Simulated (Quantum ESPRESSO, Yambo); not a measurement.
# A GW chain in Yambo: CuCl (Nantokite), part 2 of 2

How does a plane-wave GW calculation on CuCl (Nantokite) run from the first input to the gap?

Quantum ESPRESSO 7.5 and Yambo 5.3.0; PBE and many-body steps on it, plane waves. Known limits of the many-body steps: not at the basis limit; d shell near the gap, gap tends to lie low; coarse k mesh.

So far. Step 2 (Ground state): The gap is direct, at Γ. Step 3 (Bands along the symmetry lines): The gap is 0.533 eV, as in the run before at this level.

The database entry behind the starting cell differs from later determinations by our own check (0.1 to 0.3 % short, probably kX units), so it need not match the best structure at ambient conditions.

In doubt: a PseudoDojo file used here is known to give poor structures and forces, which bears on pressures, cells, forces and phonons.

## (4) Empty states on the mesh, 4×4×4 mesh, 138 bands

Level of this step: DFT, PBE, plane waves, norm-conserving pseudopotentials (Quantum ESPRESSO).

The sums over transitions need many empty states on a uniform mesh; this step solves for them.

pw.in reads:

```
&control
  calculation = 'nscf'
  prefix = 'x'
  outdir = 'o'
  pseudo_dir = 'pseudo'
/
&system
  ibrav = 0
  nat = 2
  ntyp = 2
  ecutwfc = 84.0
  nbnd = 138
  force_symmorphic = .true.
/
&electrons
  conv_thr = 1e-9
  electron_maxstep = 80
  diago_full_acc = .true.
  diago_thr_init = 5e-6
/
ATOMIC_SPECIES
  Cu 63.546 Cu.upf
  Cl 35.45 Cl.upf
CELL_PARAMETERS angstrom
  -0.0000000000 2.7028500000 2.7028500000
  2.7028500000 -0.0000000000 2.7028500000
  2.7028500000 2.7028500000 -0.0000000000
ATOMIC_POSITIONS crystal
  Cu 0.0000000000 0.0000000000 0.0000000000
  Cl 0.2500000000 0.2500000000 0.2500000000
K_POINTS automatic
  4 4 4 0 0 0
```

Run with:

```
$ OMP_NUM_THREADS=1 mpirun -n 4 pw.x -nk 4 -in pw.in > pw.out
```

The log of the run:

```text
[banner, memory and clock lines left out]
Program PWSCF v.7.5 starts

     Atomic positions and unit cell read from directory:
     o/x.save/

     Message from routine setup:
     using ibrav=0 with symmetry is DISCOURAGED, use correct ibrav instead

     G-vector sticks info

     bravais-lattice index     =            0
     lattice parameter (alat)  =       7.2233  a.u.
     unit-cell volume          =     266.4971 (a.u.)^3
     number of atoms/cell      =            2
     number of atomic types    =            2
     number of electrons       =        26.00
     number of Kohn-Sham states=          138
     kinetic-energy cutoff     =      84.0000  Ry
     charge density cutoff     =     336.0000  Ry
     Exchange-correlation= PBE
                           (   1   4   3   4   0   0   0)

     celldm(1)=   7.223303  celldm(2)=   0.000000  celldm(3)=   0.000000
     celldm(4)=   0.000000  celldm(5)=   0.000000  celldm(6)=   0.000000

     crystal axes: (cart. coord. in units of alat)
               a(1) = (  -0.000000   0.707107   0.707107 )
               a(2) = (   0.707107  -0.000000   0.707107 )
               a(3) = (   0.707107   0.707107  -0.000000 )

     reciprocal axes: (cart. coord. in units 2 pi/alat)
               b(1) = ( -0.707107  0.707107  0.707107 )
               b(2) = (  0.707107 -0.707107  0.707107 )
               b(3) = (  0.707107  0.707107 -0.707107 )
     Pseudo is Norm-conserving + core correction, Zval = 19.0
     Generated using ONCVPSP code by D. R. Hamann
     Using radial grid of 1492 points,  6 beta functions with:
     Pseudo is Norm-conserving + core correction, Zval =  7.0
     Generated using ONCVPSP code by D. R. Hamann
     Using radial grid of 1028 points,  6 beta functions with:
     Cu               19.00    63.54600     Cu( 1.00)
     Cl                7.00    35.45000     Cl( 1.00)

     24 Sym. Ops. (no inversion) found

   Cartesian axes

     site n.     atom                  positions (alat units)
         1        Cu     tau(   1) = (   0.0000000   0.0000000   0.0000000  )
         2        Cl     tau(   2) = (   0.3535534   0.3535534   0.3535534  )

     number of k points=     8
                       cart. coord. in units 2pi/alat
        k(    1) = (   0.0000000   0.0000000   0.0000000), wk =   0.0312500
        k(    2) = (   0.1767767   0.1767767  -0.1767767), wk =   0.2500000
        k(    3) = (  -0.3535534  -0.3535534   0.3535534), wk =   0.1250000
[...]
k(    7) = (  -0.7071068   0.0000000   0.0000000), wk =   0.0937500
        k(    8) = (  -0.7071068   0.3535534   0.0000000), wk =   0.1875000

     Dense  grid:    27725 G-vectors     FFT dimensions: (  45,  45,  45)

     The potential is recalculated from file :
     o/x.save/charge-density

     Starting wfcs are   14 randomized atomic wfcs +  124 random wfcs

     Band Structure Calculation

     End of band structure calculation

          k = 0.0000 0.0000 0.0000 (  3479 PWs)   bands (ev):

  -103.4665 -60.9046 -60.9046 -60.9046  -9.4411   2.6623   2.6623   2.6623
     6.1266   6.1266   7.6222   7.6222   7.6222   8.1554  14.2633  14.2633
    14.2633  19.0394  19.0394  20.3559  22.1979  22.1979  22.1979  24.8754
[...]
[... 6 further rows ...]
[...]
120.5922 120.9856

          k = 0.1768 0.1768-0.1768 (  3461 PWs)   bands (ev):

[...]
[... 6 further rows ...]
[...]
120.5991 122.0870

          k =-0.3536-0.3536 0.3536 (  3444 PWs)   bands (ev):

[...]
75.4594  77.3422  78.2710  78.2710  78.3448  78.3448  79.1320  80.6857
     [... 6 further rows ...]
   117.2743 117.3411 117.3411 118.2787 118.2787 118.3164 121.3055 121.3055
   121.6478 122.9231

          k = 0.3536 0.0000 0.0000 (  3479 PWs)   bands (ev):

     [... further k-points ...]

     highest occupied, lowest unoccupied level (ev):     7.6222    8.1554

     XML data file, pseudopotentials, collected wavefunctions
```

It took 9.2 s on 4 MPI ranks of Arm Neoverse V1, shared host; peak memory 0.36 GiB; 37 s of CPU time.

This step gave:

| Quantity | Value |
| --- | --- |
| gap | 0.5333 eV |
| k of the valence top | 0, 0, 0 |
| k of the conduction bottom | 0, 0, 0 |
| least direct gap | 0.5333 eV |
| k points computed | 8 |
| lowest point of the top converged band, above the valence top | 113.3635 eV |

On this mesh the gap is 0.533 eV.

## (5) Conversion and set-up

This step: Yambo 5.3.0; conversion and set-up on PBE, plane waves, norm-conserving pseudopotentials.

The states are converted to the many-body program's format and the q mesh is built.

Run with:

```
$ (cd o/x.save; p2y > p2y.log; mv SAVE ../..); yambo > setup.log
```

The log of the run:

```text
 Yambo, version 5.3.0

 [02] CORE Variables Setup
 =========================

  [02.01] Unit cells
  ==================

  Cell kind             :  FCC
  Atoms in the cell     :  Cu  Cl
  number of Cu atoms    :  1
  number of Cl atoms    :  1

  List of atomic masses
  Mass of Cu    :  63.54600
  Mass of Cl    :  35.45000

  List of atomic coordinates    : [cc]
  Cu1       :  0.000000  0.000000  0.000000  order 1
  Cl1       :  2.553823  2.553823  2.553823  order 2

  Alat factors          :  5.107646  5.107646  5.107646 [a.u.]
  Direct lattice volume :  266.4971 [a.u.]
  Direct lattice vectors:  A[ 1 ]  A[ 2 ]  A[ 3 ]
   A[ 1 ]: -0.000000  1.000000  1.000000  [iru]
  -0.000000  5.107646  5.107646  [cc]
   A[ 2 ]:  1.000000 -0.000000  1.000000  [iru]
   5.107646 -0.000000  5.107646  [cc]
   A[ 3 ]:  1.000000  1.000000 -0.000000  [iru]
   5.107646  5.107646 -0.000000  [cc]

  Recip. lattice volume :  0.930780 [a.u.]
  Recip. lattice vectors:  B[ 1 ]  B[ 2 ]  B[ 3 ]
   B[ 1 ]: -0.500000  0.500000  0.500000  [iku]
  -0.615076  0.615076  0.615076  [cc]
   B[ 2 ]:  0.500000 -0.500000  0.500000  [iku]
   0.615076 -0.615076  0.615076  [cc]
   B[ 3 ]:  0.500000  0.500000 -0.500000  [iku]
   0.615076  0.615076 -0.615076  [cc]

  [02.02] Symmetries
  ==================

  Inversion symmetry    : yes
  Spatial inversion     : no
  Inversion index       :  25
  K-space Time-reversal : yes
  Magnetic symmetries   : no
  Time-reversal derived K-space symmetries:   25   48
  Group table correct   : yes
  Symmetries units      :  [cc]

   [S  1]:   1.0000      0.16747E-16  0.16747E-16  0.16747E-16   1.0000     -0.16747E-16 -0.16747E-16 -0.16747E-16   1.0000
   [S  2]:  -1.0000     -0.16747E-16  0.16747E-16 -0.16747E-16  -1.0000     -0.16747E-16  0.16747E-16  0.16747E-16   1.0000
   [S  3]:  -1.0000      0.16747E-16 -0.16747E-16 -0.16747E-16   1.0000      0.16747E-16  0.16747E-16 -0.16747E-16  -1.0000
[...]
[S  9]:  0.16747E-16   1.0000      0.16747E-16 -0.16747E-16  0.16747E-16   1.0000       1.0000     -0.16747E-16 -0.16747E-16
   [S 10]:  0.16747E-16  -1.0000     -0.16747E-16 -0.16747E-16 -0.16747E-16  -1.0000       1.0000      0.16747E-16  0.16747E-16
     [... 36 further rows ...]
   [S*47]:   1.0000      0.16747E-16 -0.16747E-16  0.16747E-16 -0.16747E-16  -1.0000     -0.16747E-16   1.0000      0.16747E-16
   [S*48]:   1.0000     -0.16747E-16  0.16747E-16  0.16747E-16  0.16747E-16   1.0000     -0.16747E-16  -1.0000     -0.16747E-16

  [02.03] Reciprocal space
  ========================

  nG shells         :  299
  nG charge         :  27725
  nG WFs            :   4233
  nC WFs            :   3490
  G-vecs. in first 29 shells:  [ Number ]
     1    9   15   27   51   59   65   89  113
    137   169   181   229   259   283   307   331   339
    387   411   459   531   537   561   609   645   701
    725   749
  ...
  Shell energy in first 29 shells:  [ mHa ]
[...]
K/Q-points units:
  rlu = crystal or reduced units; cc = cartesian coordinates; iku = interal k-units

  K [1]          [rlu]:  0.000000  0.000000  0.000000
         WF components:   3479
  K [2]          [rlu]: -0.90400E-17 -0.90400E-17  0.25000
         WF components:   3461
  K [3]          [rlu]:  0.18080E-16  0.18080E-16 -0.50000
         WF components:   3444
  K [4]          [rlu]: -0.47661E-17  0.25000      0.25000
         WF components:   3479
  K [5]          [rlu]:  0.45572E-17  0.25000     -0.50000
         WF components:   3454
  [... 2 further k-points ...]
  K [8]          [rlu]:  0.250000 -0.500000 -0.250000
         WF components:   3448

  [02.05] Energies & Occupations
  ==============================

  [X] === General ===
  [X] Electronic Temperature                        :  0.000000  0.000000 [eV K]
  [X] Bosonic    Temperature                        :  0.000000  0.000000 [eV K]
  [X] Finite Temperature mode                       : no
  [X] El. density                                   :  0.65838E+24 [cm-3]
  [X] Fermi Level                                   :  7.622151 [eV]

  [X] === Gaps and Widths ===
  [X] Conduction Band Min                           :  0.533284 [eV]
  [X] Valence Band Max                              :  0.000000 [eV]
  [X] Filled Bands                                  :  13
  [X] Empty Bands                                   :   14  138
  [X] Direct Gap                                    :  0.533284 [eV]
  [X] Direct Gap localized at k                     :  1
  [X] Indirect Gap                                  :  0.533284 [eV]
  [X] Indirect Gap between kpts                     :  1  1
  [X] Last valence band width                       :  1.105528 [eV]
  [X] 1st conduction band width                     :  4.500600 [eV]

  E @ K [1]:  [eV]
  -111.0886  -68.5267  -68.5267  -68.5267  -17.0633   -4.9599   -4.9599   -4.9599
   -1.4956      -1.4956     -0.16669E-09 -0.12272E-09   0.0000      0.53328       6.6412       6.6412
    6.64119  11.41728  11.41728  12.73378  14.57570  14.57570  14.57570  17.25328
[...]
occ @ K [1]
[...]
E @ K [2]:  [eV]
[...]
occ @ K [2]
[...]
E @ K [3]:  [eV]
[...]
occ @ K [3]
[...]
E @ K [4]:  [eV]
[...]
occ @ K [4]
[...]
E @ K [5]:  [eV]
[...]
occ @ K [5]
[...]
[... 2 further k-points ...]
  E @ K [8]:  [eV]
[...]
occ @ K [8]
[...]
0.000000  0.000000  0.000000  0.000000  0.000000  0.000000  0.000000  0.000000
   0.000000  0.000000  0.000000  0.000000  0.000000  0.000000  0.000000  0.000000

 [03] Transferred momenta grid and indexing
 ==========================================

 IBZ Q-points                                      :   8
 BZ  Q-points                                      :   64

 K/Q-points units:
 rlu = crystal or reduced units; cc = cartesian coordinates; iku = interal k-units

 Q [1]          [rlu]:  0.000000  0.000000  0.000000
 Q [2]          [rlu]: -0.90400E-17 -0.90400E-17  0.25000
 Q [3]          [rlu]:  0.18080E-16  0.18080E-16 -0.50000
[...]
Q [7]          [rlu]:  0.95323E-17 -0.50000     -0.50000
 Q [8]          [rlu]:  0.250000 -0.500000 -0.250000

  [03.01] X indexes
  =================

   [03.01.01] Sigma indexes
   ========================

 [06] Game Over & Game summary
```

## (6) Screening and self-energy, 4×4×4 mesh, 138 bands, screening to 204.1 eV

Now the one-shot GW correction: screening in the RPA, then the self-energy of the levels asked for.

This step: G0W0 on PBE, plane waves, norm-conserving pseudopotentials.

gw1.in reads:

```
HF_and_locXC
gw0
dyson
ppa
em1d
rim_cut
RandQpts= 1000000
RandGvec= 1 RL
EXXRLvcs= 84 Ry
VXCRLvcs= 336 Ry
Chimod= "HARTREE"
% BndsRnXp
 1 | 138 |
%
NGsBlkXp= 15 Ry
% LongDrXp
 1 | 1 | 1 |
%
% GbndRnge
 1 | 138 |
%
DysSolver= "n"
ExtendOut
PPAPntXp= 27.21138 eV
% QPkrange
 1 | 1 | 12 | 15 |
%
```

Run with:

```
$ OMP_NUM_THREADS=1 mpirun -n 4 yambo -F gw1.in -J gw1 -C gw1 > gw1.log
```

The log of the run:

```text
 Yambo, version 5.3.0

 [02] CORE Variables Setup
 =========================

  [... cell, symmetries and grids as in the set-up ...]

  [02.05] Energies & Occupations
  ==============================

  [X] === General ===
  [X] Electronic Temperature                        :  0.000000  0.000000 [eV K]
  [X] Bosonic    Temperature                        :  0.000000  0.000000 [eV K]
  [X] Finite Temperature mode                       : no
  [X] El. density                                   :  0.65838E+24 [cm-3]
  [X] Fermi Level                                   :  7.622151 [eV]

  [X] === Gaps and Widths ===
  [X] Conduction Band Min                           :  0.533284 [eV]
  [X] Valence Band Max                              :  0.000000 [eV]
  [X] Filled Bands                                  :  13
  [X] Empty Bands                                   :   14  138
  [X] Direct Gap                                    :  0.533284 [eV]
  [X] Direct Gap localized at k                     :  1
  [X] Indirect Gap                                  :  0.533284 [eV]
  [X] Indirect Gap between kpts                     :  1  1
  [X] Last valence band width                       :  1.105528 [eV]
  [X] 1st conduction band width                     :  4.500600 [eV]

 [03] Transferred momenta grid and indexing
 ==========================================

 IBZ Q-points                                      :   8
 BZ  Q-points                                      :   64

 K/Q-points units:
 rlu = crystal or reduced units; cc = cartesian coordinates; iku = interal k-units

 Q [1]          [rlu]:  0.000000  0.000000  0.000000
 Q [2]          [rlu]: -0.90400E-17 -0.90400E-17  0.25000
 Q [3]          [rlu]:  0.18080E-16  0.18080E-16 -0.50000
 Q [4]          [rlu]: -0.47661E-17  0.25000      0.25000
 Q [5]          [rlu]: -0.90400E-17  0.25000      0.50000
 Q [6]          [rlu]:  0.18080E-16  0.25000     -0.25000
 Q [7]          [rlu]:  0.95323E-17 -0.50000     -0.50000
 Q [8]          [rlu]:  0.250000 -0.500000 -0.250000

 [04] Coloumb potential Random Integration (RIM)
 ===============================================

  [04.01] RIM initialization
  ==========================

  * Diagonal components only detected *

  8 x (sBL volume)        :  0.116348 [a.u.]
  sBZ random points       :  1000000
  Points outside the sBZ  :   7996195
  RL volume               :  0.930780 [a.u.]
  Integrated volume       :  0.931223 [a.u.]

  [04.02] RIM integrals
  =====================

  Gamma point sphere radius             :  0.088553 [a.u.]
  Points outside the sphere             :   799659
  [Int_sBZ(q=0) 1/q^2]*(Vol_sBZ)^(-1/3) =:  7.764404
                                 should be <:  7.795600

  Summary of Coulomb integrals for non-metallic bands |Q|[au] RIM/Bare

  Q [1] 0.100000E-4 0.995998 * Q [2] 0.266336 1.064860
  Q [4] 0.307538 1.063731 * Q [6] 0.434925 1.026772
  Q [5] 0.509994 1.019350 * Q [3] 0.532672 1.017217
  Q [7] 0.615076 1.013507 * Q [8] 0.687676 1.010541

 [05] Dipoles
 ============

  [05.01] Setup: observables and procedures
  =========================================

 [06] Dynamic Dielectric Matrix (PPA)
 ====================================

 [WR./gw1//ndb.pp]---------------------------------------------------------------
  Brillouin Zone Q/K grids (IBZ/BZ)                :    8   64    8   64
  RL vectors                                       :   4279 [WF]
  Coulomb cutoff potential                         : none
  Electronic Temperature                           :  0.000000 [K]
  Bosonic    Temperature                           :  0.000000 [K]
  PPA    diel. fun.  energies                      : Perdew, Burke & Ernzerhof(X)+Perdew, Burke & Ernzerhof(C)
  wavefunctions                                    : Perdew, Burke & Ernzerhof(X)+Perdew, Burke & Ernzerhof(C)
  Global Gauge                                     : length
  X matrix size                                    :  283
  X band range                                     :    1  138
  X e/h energy range                               : -1.000000 -1.000000 [eV]
  X Time ordering                                  : R
  X Hxc Kernel                                     : HARTREE
  X Drude frequency                                :  0.000000  0.000000
  X poles                                          :  100.0000 [o/o]
  RL vectors in the sum                            :   4279
  [r,Vnl] included                                 : yes
  Field direction                                  :  0.577350E-5  0.577350E-5  0.577350E-5
  BZ energy Double Grid                            : no
  BZ energy DbGd points                            : 0
  BZ Q point size factor                           : -1.000000
  X Optical Averaged directions                    : none

 [07] Local Exchange-Correlation + Non-Local Fock
 ================================================

 [VXC] Plane waves :  27725
 [EXS] Plane waves :   3527

 QP @ state[ 1 ] K range:  1  1
 QP @ state[ 1 ] b range:  12  15

 [xc] Functional : Perdew, Burke & Ernzerhof(X)+Perdew, Burke & Ernzerhof(C)
 [xc] LIBXC used to calculate xc functional
  PP Number of Atomic Species                      :  2
  NLCC RL compoments                               :  27725
  PP Number of Atomic Species                      :  2
  NLCC RL compoments                               :  27725

 [xc] E_xc :  -20.64911 [Ha]
      E_xc :  -41.29822 [Ry]

  Local XC kind (lXC) : Perdew, Burke & Ernzerhof(X)+Perdew, Burke & Ernzerhof(C)
  Non-Local XC kind (nlXC) : Hartree-Fock

  Corrections @ K [1] :  [eV]
 <12|nlXC|12> = -35.76027  0.38540E-17 <12|lXC|12> = -28.89121 -0.18882E-15
 <13|nlXC|13> = -35.76023 -0.57642E-17 <13|lXC|13> = -28.89122  0.94408E-16
 <14|nlXC|14> = -5.950917 -0.16936E-18 <14|lXC|14> = -10.29704  0.18882E-15
 <15|nlXC|15> = -6.008280  0.75123E-18 <15|lXC|15> = -11.24837 -0.47204E-16

 [08] Dyson equation: Newton solver
 ==================================

  [08.01] G0W0 (W PPA)
  ====================

  [  GW  ] Bands range     :    1  138
  [GW/PPA] G damping       :  0.100000 [eV]

  QP @ state[ 1 ] K range:  1  1
  QP @ state[ 1 ] b range:  12  15

   Sc/G bands                                       :    1  138
   Sc/G damping                                     :  0.100000 ev
   Sc bands terminator                              : no
   Sx RL components                                 :   3527

   QP @ state[ 1 ] K range                          :  1  1
   QP @ state[ 1 ] b range                          :  12  15
   GF energies kind                                 : Perdew, Burke & Ernzerhof(X)+Perdew, Burke & Ernzerhof(C)
   GF WF`s kind                                     : Perdew, Burke & Ernzerhof(X)+Perdew, Burke & Ernzerhof(C)
   Xs energies kind                                 : Perdew, Burke & Ernzerhof(X)+Perdew, Burke & Ernzerhof(C)
   Xs WF`s kind                                     : Perdew, Burke & Ernzerhof(X)+Perdew, Burke & Ernzerhof(C)

 [11] Game Over & Game summary
```

Numbers from this step:

```yaml
g0w0_gap_on_the_points_computed: 1.132 eV
starting_gap_on_the_mesh: 0.5333 eV
k_of_the_valence_top: 0, 0, 0
k_of_the_conduction_bottom: 0, 0, 0
least_direct_g0w0_gap_on_the_computed_points: 1.132 eV
z_at_the_valence_top: 0.7445
z_at_the_conduction_bottom: 0.8155
```

The gap on the mesh goes from 0.53 eV to 1.13 eV, a correction of +0.60 eV.

Limits: finite bands, cutoff and mesh; d shell near the gap, gap tends to lie low; coarse k mesh. v1 is the top filled band, c1 the lowest empty one. The levels before and after the correction (eV, zero at the valence-band top of each column):

```csv
,conduction bottom,valence top
Kohn-Sham,0.53,0.00
G0W0,1.13,0.00
```

```csv
,level,energy (eV)
Kohn-Sham,Γ v2-v1,0.000
Kohn-Sham,Γ c1,0.533
Kohn-Sham,Γ c2,6.641
G0W0,Γ v2-v1,0.000
G0W0,Γ c1,1.132
G0W0,Γ c2,7.652
```

## (7) Where the time went

Times are wall times on the hardware named with each run, good to a factor of about two.

```csv
step,time,memory (GiB)
ground state,7.2 s,0.25
bands along the symmetry lines,5.6 s,0.22
empty states on the mesh,9.2 s,0.36
```

## (8) Outcome

```
PBE gap              : 0.53 eV, direct
G0W0 gap on the mesh : 1.13 eV
GW settings          : 4×4×4 mesh, 138 bands, screening to 204.1 eV, Godby-Needs plasmon pole
known limits         : not at the basis limit; d shell near the gap, gap tends to lie low; coarse k mesh
```

In words: G0W0 moves the gap on the mesh from 0.53 eV to 1.13 eV (+0.60 eV), with Z of 0.74 and 0.82 at the edges. Only 1 of the mesh's irreducible points was corrected, so a valley elsewhere could overtake. The dearest step here is «screening and self-energy». Bands and cutoff are finite, so the gap is not at the basis limit. The miss can reach some tenths of an eV and take either sign; the mesh is an error of its own. In the G0W0 run levels were corrected at 1 k point alone, so a gap called «on the mesh» is the least over those, and an edge elsewhere would be missed. The 4×4×4 mesh is coarse for this cell, which bears on the long-range parts of exchange and screening. A d shell, filled or nearly so, lies near the gap. One-shot GW converges very slowly in bands there, not always from below, and on a semilocal start the gap tends to come out low; starts rich in exact exchange can overshoot instead.

[Paths, hosts, dates, memory and timing lines, banners, echoed tables and standing remarks are left out of the program output.]

[Logs are printed without paths, hosts, clocks, repeated set-up lines and the standing remarks that a program may print on its own settings, such as how far it seeks lower states.]

[Runs of the session that timed out or met a known fault of the program may be left out.]

[Hosts, paths, dates, database ids (printed as entryN), source tags and the programs' standing remarks are cut or masked in the printed files.]
